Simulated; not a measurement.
# GaP (F-43m): the host for defect calculations

Aim: the runs on the perfect crystal GaP (F-43m) that a defect calculation needs first.

Program: an electronic-structure code. Level of theory: plane-wave PAW DFT, r2SCAN; relaxation of the host's cell and atoms; PAW set soft_1, in the first sound run; inputs show where later runs differ. Results are calculated unless marked as measured.

## 1. The starting structure

The structure is cubic, space group F-43m (No. 216). Conventional cell: a = 5.452 Å, b = 5.452 Å, c = 5.452 Å, α = 90.00°, β = 90.00°, γ = 90.00°. Nearest to Ga lie 4 P at 2.36 Å. Nearest to P lie 4 Ga at 2.36 Å. Farther neighbours are not listed.

## 2. Host cell relaxation

Cell and atoms are relaxed together, until forces and stress fall under their thresholds.

Contents of cell/input.yaml:

```yaml
crystal:
  lattice:
    - [0.0, 2.7258125, 2.7258125]
    - [2.7258125, 0.0, 2.7258125]
    - [2.7258125, 2.7258125, 0.0]
  atoms:
    - { symbol: Ga, position: [0.0, 0.0, 0.0] }
    - { symbol: P, position: [0.75, 0.75, 0.75] }
basis:
  ecutwfc: 500
  xc_grid: 2
hamiltonian:
  xc: r2scan
  pseudopotentials: { kind: paw, paw: { folder: soft_1 } }
kpoints:
  mp_grid: { grid: [9, 9, 9] }
scf:
  occupations: { method: fixed }
  max_iter: 100
relax:
  f_tol: 0.005
  max_steps: 60
  cell: {}
output:
  forces: true
  stress: true
checkpoint:
  write: "../cell.run"
  compress: false
  write_wavefunctions: false
  write_every: 100000
```

Run with:

```console
> dft run input.yaml --threads 32 --pin off --max-ram 84787MiB --backend cuda --events-out ev --progress --plain --runs-dir out --max-vram 78GiB
```

Numbers of over 12 decimals in the logs are rounded to 6 here.

The program printed:

```text
[... repeated set-up lines and file paths are left out, and long positions are rounded to six places ...]
Engine: dft, aarch64-unknown-linux-gnu
Pseudopotentials: kind: paw
Pseudopotential: Ga, paw, valence charge 13, recommended cutoff 500 eV (meta_gga), soft_1/Ga.paw
Pseudopotential: P, paw, valence charge 5, recommended cutoff 500 eV (meta_gga), soft_1/P.paw
Functional definition: r2SCAN
  parameter k0 = 0.174
  parameter k1 = 0.065
  parameter a1 = 4.9479
  exchange = r2scan_x(k0 = k0, k1 = k1, a1 = a1)
  correlation = r2scan_c
device memory: the entry about to start is reckoned to put 1.1 GiB on a device that reports 182.5 GiB free (of which the cap on the GPU budget leaves the run 78.0 GiB)
GPU FFT provider: cuFFT
GPU libraries: cuBLAS 13.8.1, cuFFT 12.4.0, cuSOLVER 12.3.2
GPU matrix products: emulated (plane waves: as basis.precision tells), large ones in fixed point in workspaces of 1.00 GiB
Crystal: 2 atoms, lattice volume = 40.506 Å³
Basis set: ecut = 500 eV, 965 PW (Γ), exchange–correlation on 60×60×60 points (8 copies of the dense FFT grid, shifted against one another)
Bands: 13, of which v1, the nominal top of the filled ones, is band 9 counted from 1 (8 counted from 0)
Symmetry: 24 space group operations
Space group: F-43m (ITA 216), of the structure as read, at distance tolerance 3.4e-5 Å
k-points: 35 of 729 (time reversal used)
Non-local potential: Ga, projectors of the file, l = 0: 2, l = 1: 2, l = 2: 3, l = 3: 1
Non-local potential: P, projectors of the file, l = 0: 2, l = 1: 2, l = 2: 1
PAW form: soft (Blöchl's): semilocal exchange-correlation on the pseudo side does not see the compensation charge
PAW frozen core: Ga, regenerated for the run's functional (the file was generated under x = pbe(κ = 0.804, μ = 0.219515), c = pbe(β = 0.066725))
PAW frozen core: P, regenerated for the run's functional (the file was generated under x = pbe(κ = 0.804, μ = 0.219515), c = pbe(β = 0.066725))
PAW one-centre angular grid: Ga, 590 points (default); XC on 160 Gauss nodes
PAW one-centre angular grid: P, 302 points (default); XC on 160 Gauss nodes
Initial density: superposition of atomic densities (chi_scale 0.1, normalization cell, long waves kept (reshape's long-wave potential 0.00 eV rms))
Initial wavefunctions: pseudopotential atomic-orbital guess
GPU buffer pool allocated for 27000 grid points (all kernels)
GPU transforms: local potential and band sums: pruned to the plane-wave sphere, on 30×30×30
Functional: x = r2scan, c = r2scan; τ floored in thin density (d = 2e-4 eV/Å³)
SCF iter   1: F=—  HF=-4550.487017 eV  |Δ(HF+E_count)|=         —  Δρ=5.00e-2  dr2=6.68e-1  dr2_τ=1.70e-2  Hψ=2442
preconditioner: auto → none  [insulator: Δε(μ)=2.106 eV  Ē_g=16.230 eV  n_scr=14 (ndim 8)  ℏωp=24.8 eV  f_vac=0.000  ε∞_Penn≈3.3]
SCF iter   2: F=—  HF=-4550.468017 eV  |Δ(HF+E_count)|=   1.90e-2  Δρ=2.32e-2  dr2=1.07e-1  dr2_τ=8.48e-4  Hψ=844
SCF iter   3: F=—  HF=-4550.491845 eV  |Δ(HF+E_count)|=   2.38e-2  Δρ=5.32e-3  dr2=8.04e-3  dr2_τ=4.21e-4  Hψ=537
SCF iter   4: F=—  HF=-4550.491161 eV  |Δ(HF+E_count)|=   6.84e-4  Δρ=8.18e-4  dr2=1.40e-4  dr2_τ=1.82e-6  Hψ=659
SCF iter   5: F=—  HF=-4550.491098 eV  |Δ(HF+E_count)|=   6.26e-5  Δρ=1.88e-4  dr2=1.48e-5  dr2_τ=2.49e-7  Hψ=846
SCF iter   6: F=—  HF=-4550.491118 eV  |Δ(HF+E_count)|=   2.00e-5  Δρ=7.10e-5  dr2=2.52e-6  dr2_τ=1.21e-8  Hψ=763
SCF iter   7: F=-4550.491117 eV  HF=-4550.491117 eV  |Δ(HF+E_count)|=   8.38e-7  Δρ=1.23e-5  dr2=9.19e-8  dr2_τ=3.05e-10  Hψ=2129
SCF 1 converged in 7 iterations: F = -4550.491117 eV  dr2 = 9.19e-8
  greatest PAW one-centre occupation: 0.993 electrons in one spin orbital (limit 2), on the Ga atom at site 0 (counted from 0), in its partial waves of l = 2
relax step   1: F+E_penalty+E_count = -4550.49111727 eV  Δ(F+E_penalty+E_count) = +0.000e0 eV  max|allowed force component| = 1.295e-16 eV/Å  Δτ_max = 0.0000 Å  P = +0.006 GPa  Ω = 40.506 Å³  (7 SCF iters, dr2 threshold 1.00e-7 eV, accepted)
Initial density: handed on by an earlier stage of this run
Initial wavefunctions: pseudopotential atomic-orbital guess (no wavefunctions were taken with the density)
iter 1 solved again at ethr=1.41e-6 eV; its pass at ethr=3.10e-3 eV (dr2=2.55e-4 eV) is discarded
SCF iter   1: F=—  HF=-4550.491092 eV  |Δ(HF+E_count)|=         —  Δρ=1.19e-5  dr2=7.43e-8  dr2_τ=3.16e-10  Hψ=3638
eigensolver tolerance schedule: the retry pair's looser diagonalisation over-reported the residual by 3426.52 of it (diagonalisation noise at an unbounded share of the residual, at the tolerance the schedule requests for it); [...]
SCF iter   2: F=—  HF=-4550.491117 eV  |Δ(HF+E_count)|=   2.52e-5  Δρ=8.08e-6  dr2=9.52e-9  dr2_τ=3.52e-10  Hψ=1081
SCF iter   3: F=—  HF=-4550.491117 eV  |Δ(HF+E_count)|=  5.09e-11  Δρ=3.35e-6  dr2=1.77e-9  dr2_τ=4.58e-11  Hψ=649
SCF iter   4: F=—  HF=-4550.491117 eV  |Δ(HF+E_count)|=   2.26e-9  Δρ=1.16e-6  dr2=2.18e-10  dr2_τ=2.80e-12  Hψ=774
SCF iter   5: F=-4550.491117 eV  HF=-4550.491117 eV  |Δ(HF+E_count)|=  8.73e-11  Δρ=1.70e-7  dr2=4.49e-12  dr2_τ=9.94e-14  Hψ=3588
SCF 2 converged in 5 iterations: F = -4550.491117 eV  dr2 = 4.49e-12
relax step   2: F+E_penalty+E_count = -4550.49111736 eV  Δ(F+E_penalty+E_count) = -8.316e-8 eV  max|allowed force component| = 1.295e-16 eV/Å  Δτ_max = 0.0000 Å  P = +0.006 GPa  Ω = 40.506 Å³  stress off target by 6.22e-3 GPa  SCF on the basis re-selected at this cell (its energy is not comparable with the rows above)  (5 SCF iters)
basis re-selected at this cell: Δ(F+E_penalty+E_count) = -8.316e-8 eV, ΔP = +0.000 GPa vs the last step (what re-selecting the basis moved, of the pressure what is left beyond the Pulay correction that the steps carried, after the strain that the cell walked [...]
SCF converged after 5 iterations
Free energy (F): -4550.491117 eV
Harris-Foulkes:  -4550.491117 eV  (|F-HF|=1.82e-12)
Internal energy: -4550.491117 eV  (E = F + TS)
E sigma→0 (E₀):  -4550.491117 eV
Fermi energy:    6.875439 eV
--- Per-component energies (eV) ---
  E_band       = -67.879847
  E_kinetic    = 180.066707
  E_local      = -1678.140361  (includes V_loc(G=0)·N_el)
  E_nonlocal   = -59.009173
  E_hartree    = 1018.548268
  E_xc         = -125.718703
  E_vxc        = -123.117283  (∫ρ·V_xc dr)
  E_paw        = -2573.119914  (= ΣΔE_a)
  E_vpaw       = -430.670609  (= ΣTr[D̂ρ^β])
  E_aug_tail   = 0.000030  (compensation charges beyond the density's cutoff)
  E_vtau       = 5.894370  (kinetic-family band-sum trace: ∫τ·v_τ [+ j·A + Jᵃ·Aᵃ] dr)
  E_ewald      = -1312.374066
  E_core_change = -0.743908  (= ΣΔE_core)
  E_smearing   = -0.000000  (= −TS)
  E_closure    = -0.000000  (closes the sum)
  Σ components = -4550.491117   (vs F -4550.491117, Δ=0.00e0)
--- Forces (eV/Å), atoms counted from 1 ---
  atom   1  Ga     0.00000000    -0.00000000    -0.00000000
  atom   2  P      0.00000000     0.00000000     0.00000000
  max |Σ_I F_I| component: 3.33e-16 eV/Å
--- Stress (GPa, compression-positive) ---
        0.006220       0.000000      -0.000000
        0.000000       0.006220       0.000000
       -0.000000       0.000000       0.006220
  P = ⅓ Tr σ = 0.0062 GPa (0.062 kbar)
--- Band table (eV; the first three rows and the last of 35) ---
  k-point 0: bands = ["-8.0976", "-8.0976", "-8.0976", "-7.9858", [... 5 left out ...] "9.2367", "11.0498", "11.0498", "11.0498"]
  k-point 1: bands = ["-8.1109", "-8.0936", "-8.0936", "-7.9859", [... 5 left out ...] "9.7575", "11.3487", "11.3487", "11.5605"]
  [... further k-points left out ...]
--- Relaxed structure (1 steps of the walk, 1 accepted, 1 SCFs on fresh bases) ---
  F+E_penalty+E_count = -4550.49111736 eV   max|allowed force component| = 1.295e-16 eV/Å   (the final SCF, on the basis selected at the relaxed cell)
  cell:  # Å, volume = 40.5059 Å³
    - [0.0, 2.7258125, 2.7258125]
    - [2.7258125, 0.0, 2.7258125]
    - [2.7258125, 2.7258125, 0.0]
  atoms:
    - { symbol: Ga, position: [0.0, 0.0, 0.0] }
    - { symbol: P, position: [0.75, 0.75, 0.75] }
```

Elapsed: 1.7 s, on 1 × NVIDIA GB200 with 32 threads of Arm Neoverse V2, shared host; peak memory 1 GiB; 4.1 s of CPU time.

Little changed from the start: no atom moved by 0.005 Å and no cell edge by 0.1 %.

Numbers from this step:

```
pressure : 0.006220 GPa
```

## 3. Dielectric tensors of the host

The response to a uniform electric field gives the electronic dielectric tensor.

This step: plane-wave PAW DFPT, PBEsol; dielectric tensors, Born charges and zone-centre modes of the host; PAW set soft_1.

Contents of eps/input.yaml:

```yaml
crystal:
  lattice:
    - [0.0, 2.7258125, 2.7258125]
    - [2.7258125, 0.0, 2.7258125]
    - [2.7258125, 2.7258125, 0.0]
  atoms:
    - { symbol: Ga, position: [0.0, 0.0, 0.0] }
    - { symbol: P, position: [0.75, 0.75, 0.75] }
basis:
  ecutwfc: 420
hamiltonian:
  xc: pbesol
  pseudopotentials: { kind: paw, paw: { folder: soft_1 }, xc_functional: pbe }
kpoints:
  mp_grid: { grid: [8, 8, 8] }
scf:
  occupations: { method: fixed }
  max_iter: 100
phonons:
  method: dfpt
  dielectric: true
  rigid_motions: translations
```

The program printed:

```text
[...]
GPU FFT provider: cuFFT
GPU libraries: cuBLAS 13.8.1, cuFFT 12.4.0, cuSOLVER 12.3.2
[...]
Crystal: 2 atoms, lattice volume = 40.506 Å³
Basis set: ecut = 420 eV, 749 PW (Γ), exchange–correlation on 54×54×54 points (8 copies of the dense FFT grid, shifted against one another)
Bands: 13, of which v1, the nominal top of the filled ones, is band 9 counted from 1 (8 counted from 0)
Symmetry: 24 space group operations
k-points: 95 of 512 (irreducible under 4 space group operations, time reversal used)
[...]
GPU buffer pool allocated for 19683 grid points (all kernels)
[...]
SCF iter   1: F=—  HF=-4484.212438 eV  |Δ(HF+E_count)|=         —  Δρ=4.46e-2  dr2=6.19e-1  Hψ=6684
[...]
SCF iter   8: F=-4484.058270 eV  HF=-4484.058270 eV  |Δ(HF+E_count)|=   2.79e-9  Δρ=2.56e-7  dr2=1.70e-11  Hψ=11144
SCF 1 converged in 8 iterations: F = -4484.058270 eV  dr2 = 1.70e-11
[...]
the response reads at least the filled bands of the reference SCF and the lowest empty band at each k-point, and that SCF's band table does not vouch for those bands. The notice of the band table in this run's record says why
DFPT response loops at Γ: preconditioner auto → none (the input reference at scf.mixing.eps_inf says where Resta's filter doesn't serve); β = 0.50; Broyden in place of MSR1
── the response to a field inside a basis, on 10×10×10 k-points: an SCF that follows is theirs, and a resumed run solves both again ──
Bands: 10, of which v1, the nominal top of the filled ones, is band 9 counted from 1 (8 counted from 0)
k-points: 110
[...]
Eigensolver: Dense (110 Hₖ)
SCF iter   1: F=—  HF=-4484.060196 eV  |Δ(HF+E_count)|=         —  Δρ=1.60e-4  dr2=9.31e-6
[...]
SCF iter   4: F=-4484.060193 eV  HF=-4484.060193 eV  |Δ(HF+E_count)|=   6.38e-8  Δρ=7.84e-6  dr2=2.19e-8
SCF 1 converged in 4 iterations: F = -4484.060193 eV  dr2 = 2.19e-8
[...]
WARN: field response: ε∞ stands inside a basis, on 10×10×10 points; [...]
SCF converged after 8 iterations
Free energy (F): -4484.058270 eV
[...]
Internal energy: -4484.058270 eV  (E = F + TS)
E sigma→0 (E₀):  -4484.058270 eV
Fermi energy:    6.973867 eV
[...]
--- Band table (eV; the first three rows and the last of 95) ---
[...]
[... further k-points left out ...]
--- Phonons (Γ-DFPT): 2 representative perturbations + reference, on 95 of 512 k-points (Σ response iterations 12) ---
  k mesh reduced under 4 symmetry operations, with k and −k counted as one. Each operation leaves every solved perturbation unchanged. A smaller set is not considered because the run solves the response to a homogeneous field
  ASR residual: 2.452e-4 → 0.000e0 eV/Å²; symmetrization residual: 9.352e-7 eV/Å²
  ASR residual per site (eV/Å²): 2.45e-4 9.22e-5
  Γ frequencies (cm⁻¹): 0.00 0.00 0.00 354.06 354.06 354.06
  ε∞ (high-frequency dielectric tensor):
       10.681431     0.000000    -0.000000
        0.000000    10.681431     0.000000
       -0.000000     0.000000    10.681431
  ε⁰ (static dielectric tensor: ions relaxed, cell fixed):
       12.715333     0.000000     0.000000
        0.000000    12.715333     0.000000
        0.000000     0.000000    12.715333
  ε⁰ − ε∞ (ionic part):
        2.033902    -0.000000     0.000000
       -0.000000     2.033902    -0.000000
        0.000000    -0.000000     2.033902
  softest optical mode at Γ: 354.06 cm⁻¹; the repairs (sum rule, projections) moved no ω² at Γ by more than (1.00 cm⁻¹)²
  Born effective charges Z* (e; rows j = field, columns β = displacement):
    site 0:
         2.12159   -0.00000    0.00000
         0.00000    2.12159    0.00000
         0.00000    0.00000    2.12159
    site 1:
        -2.12159    0.00000   -0.00000
        -0.00000   -2.12159   -0.00000
        -0.00000   -0.00000   -2.12159
  Z* charge neutrality: 1.565e-4 e pre-enforcement
  solved inside a basis spanned on kpoints, on 10×10×10 k-points transformed towards the longest dipole: ε∞ is read to err by 2.9e-2, Z* by 1.4e-2 e (field_mesh: kpoints solves on kpoints); Z* is corrected for what the basis lacks
  optical modes at Γ without the LO–TO term, one row a degenerate level:
      ω (cm⁻¹)  modes    IR ((D/Å)²/amu)
        354.06      3            14.5262
  optical modes at Γ + LO–TO along q̂ = [1.0000, 0.0000, 0.0000]:
      ω (cm⁻¹)  modes    IR ((D/Å)²/amu)
        354.06      2             9.6842
        386.30      1             4.8421
  optical modes at Γ + LO–TO along q̂ = [0.0000, 1.0000, 0.0000]:
      ω (cm⁻¹)  modes    IR ((D/Å)²/amu)
        354.06      2             9.6842
        386.30      1             4.8421
  optical modes at Γ + LO–TO along q̂ = [0.0000, 0.0000, 1.0000]:
      ω (cm⁻¹)  modes    IR ((D/Å)²/amu)
        354.06      2             9.6842
        386.30      1             4.8421
```

Elapsed: 5.9 s, on 1 × NVIDIA GB200 with 32 threads; peak memory 1.4 GiB; 51 s of CPU time.

In the SCF lines HF is the Harris–Foulkes energy and dr2 the Hartree energy of the density residual, in eV; the loop may stop once dr2 is under the threshold and the program's other checks hold. Hψ counts applications of the Hamiltonian.

Electronic dielectric tensor:

```
10.68  0.00  0.00
 0.00 10.68  0.00
 0.00  0.00 10.68
```

Static dielectric tensor:

```
12.72  0.00  0.00
 0.00 12.72  0.00
 0.00  0.00 12.72
```

The electronic dielectric tensor is isotropic, 10.68. The static dielectric tensor is isotropic, 12.72.

## 4. Host on a dense mesh

This step: plane-wave PAW DFT, r2SCAN; single point of the defect-free host, a test of the k-point sampling; PAW set soft_1.

Contents of dense/input.yaml:

```yaml
crystal:
  lattice:
    - [0.0, 2.7258125, 2.7258125]
    - [2.7258125, 0.0, 2.7258125]
    - [2.7258125, 2.7258125, 0.0]
  atoms:
    - { symbol: Ga, position: [0.0, 0.0, 0.0] }
    - { symbol: P, position: [0.75, 0.75, 0.75] }
basis:
  ecutwfc: 500
  xc_grid: 2
hamiltonian:
  xc: r2scan
  pseudopotentials: { kind: paw, paw: { folder: soft_1 } }
kpoints:
  mp_grid: { grid: [9, 9, 9] }
scf:
  occupations: { method: fermi_dirac, width: 0.01 }
  max_iter: 100
  lower_state_search: "off"
checkpoint:
  write: "../dense.run"
  compress: false
  write_wavefunctions: false
  write_every: 100000
```

The program printed:

```text
[...]
GPU FFT provider: cuFFT
GPU libraries: cuBLAS 13.8.1, cuFFT 12.4.0, cuSOLVER 12.3.2
[...]
Crystal: 2 atoms, lattice volume = 40.506 Å³
Basis set: ecut = 500 eV, 965 PW (Γ), exchange–correlation on 60×60×60 points (8 copies of the dense FFT grid, shifted against one another)
Bands: 13, of which v1, the nominal top of the filled ones, is band 9 counted from 1 (8 counted from 0)
Symmetry: 24 space group operations
[...]
k-points: 35 of 729 (time reversal used)
[...]
GPU buffer pool allocated for 27000 grid points (all kernels)
[...]
SCF iter   1: F=-4550.404312 eV  HF=-4550.486929 eV  |Δ(HF+E_count)|=         —  Δρ=5.00e-2  dr2=6.68e-1  dr2_τ=1.70e-2  Hψ=3359
[...]
SCF iter   8: F=-4550.491117 eV  HF=-4550.491117 eV  |Δ(HF+E_count)|=   4.21e-8  Δρ=1.35e-6  dr2=1.19e-9  dr2_τ=5.69e-12  Hψ=1060
SCF 1 converged in 8 iterations: F = -4550.491117 eV  dr2 = 1.19e-9
[...]
SCF converged after 8 iterations
Free energy (F): -4550.491117 eV
[...]
Internal energy: -4550.491117 eV  (E = F + TS)
E sigma→0 (E₀):  -4550.491117 eV
Fermi energy:    7.798732 eV
[...]
```

Wall time 1.2 s (1 × NVIDIA GB200 with 32 threads); peak memory 1 GiB; 2 s of CPU time.

(Part 1 of 2 ends here.)

[Logs are printed without paths, hosts, clocks, repeated set-up lines and the standing remarks that a program may print on its own settings, such as how far it seeks lower states.]

[Hosts, paths, dates, database ids (printed as entryN), source tags and the programs' standing remarks are cut or masked in the printed files.]

[Runs of the host that timed out are not shown.]

[For some hosts the program warned that the k-mesh of the response run may be too coarse for force constants and the static dielectric constant; such warnings are not always shown.]
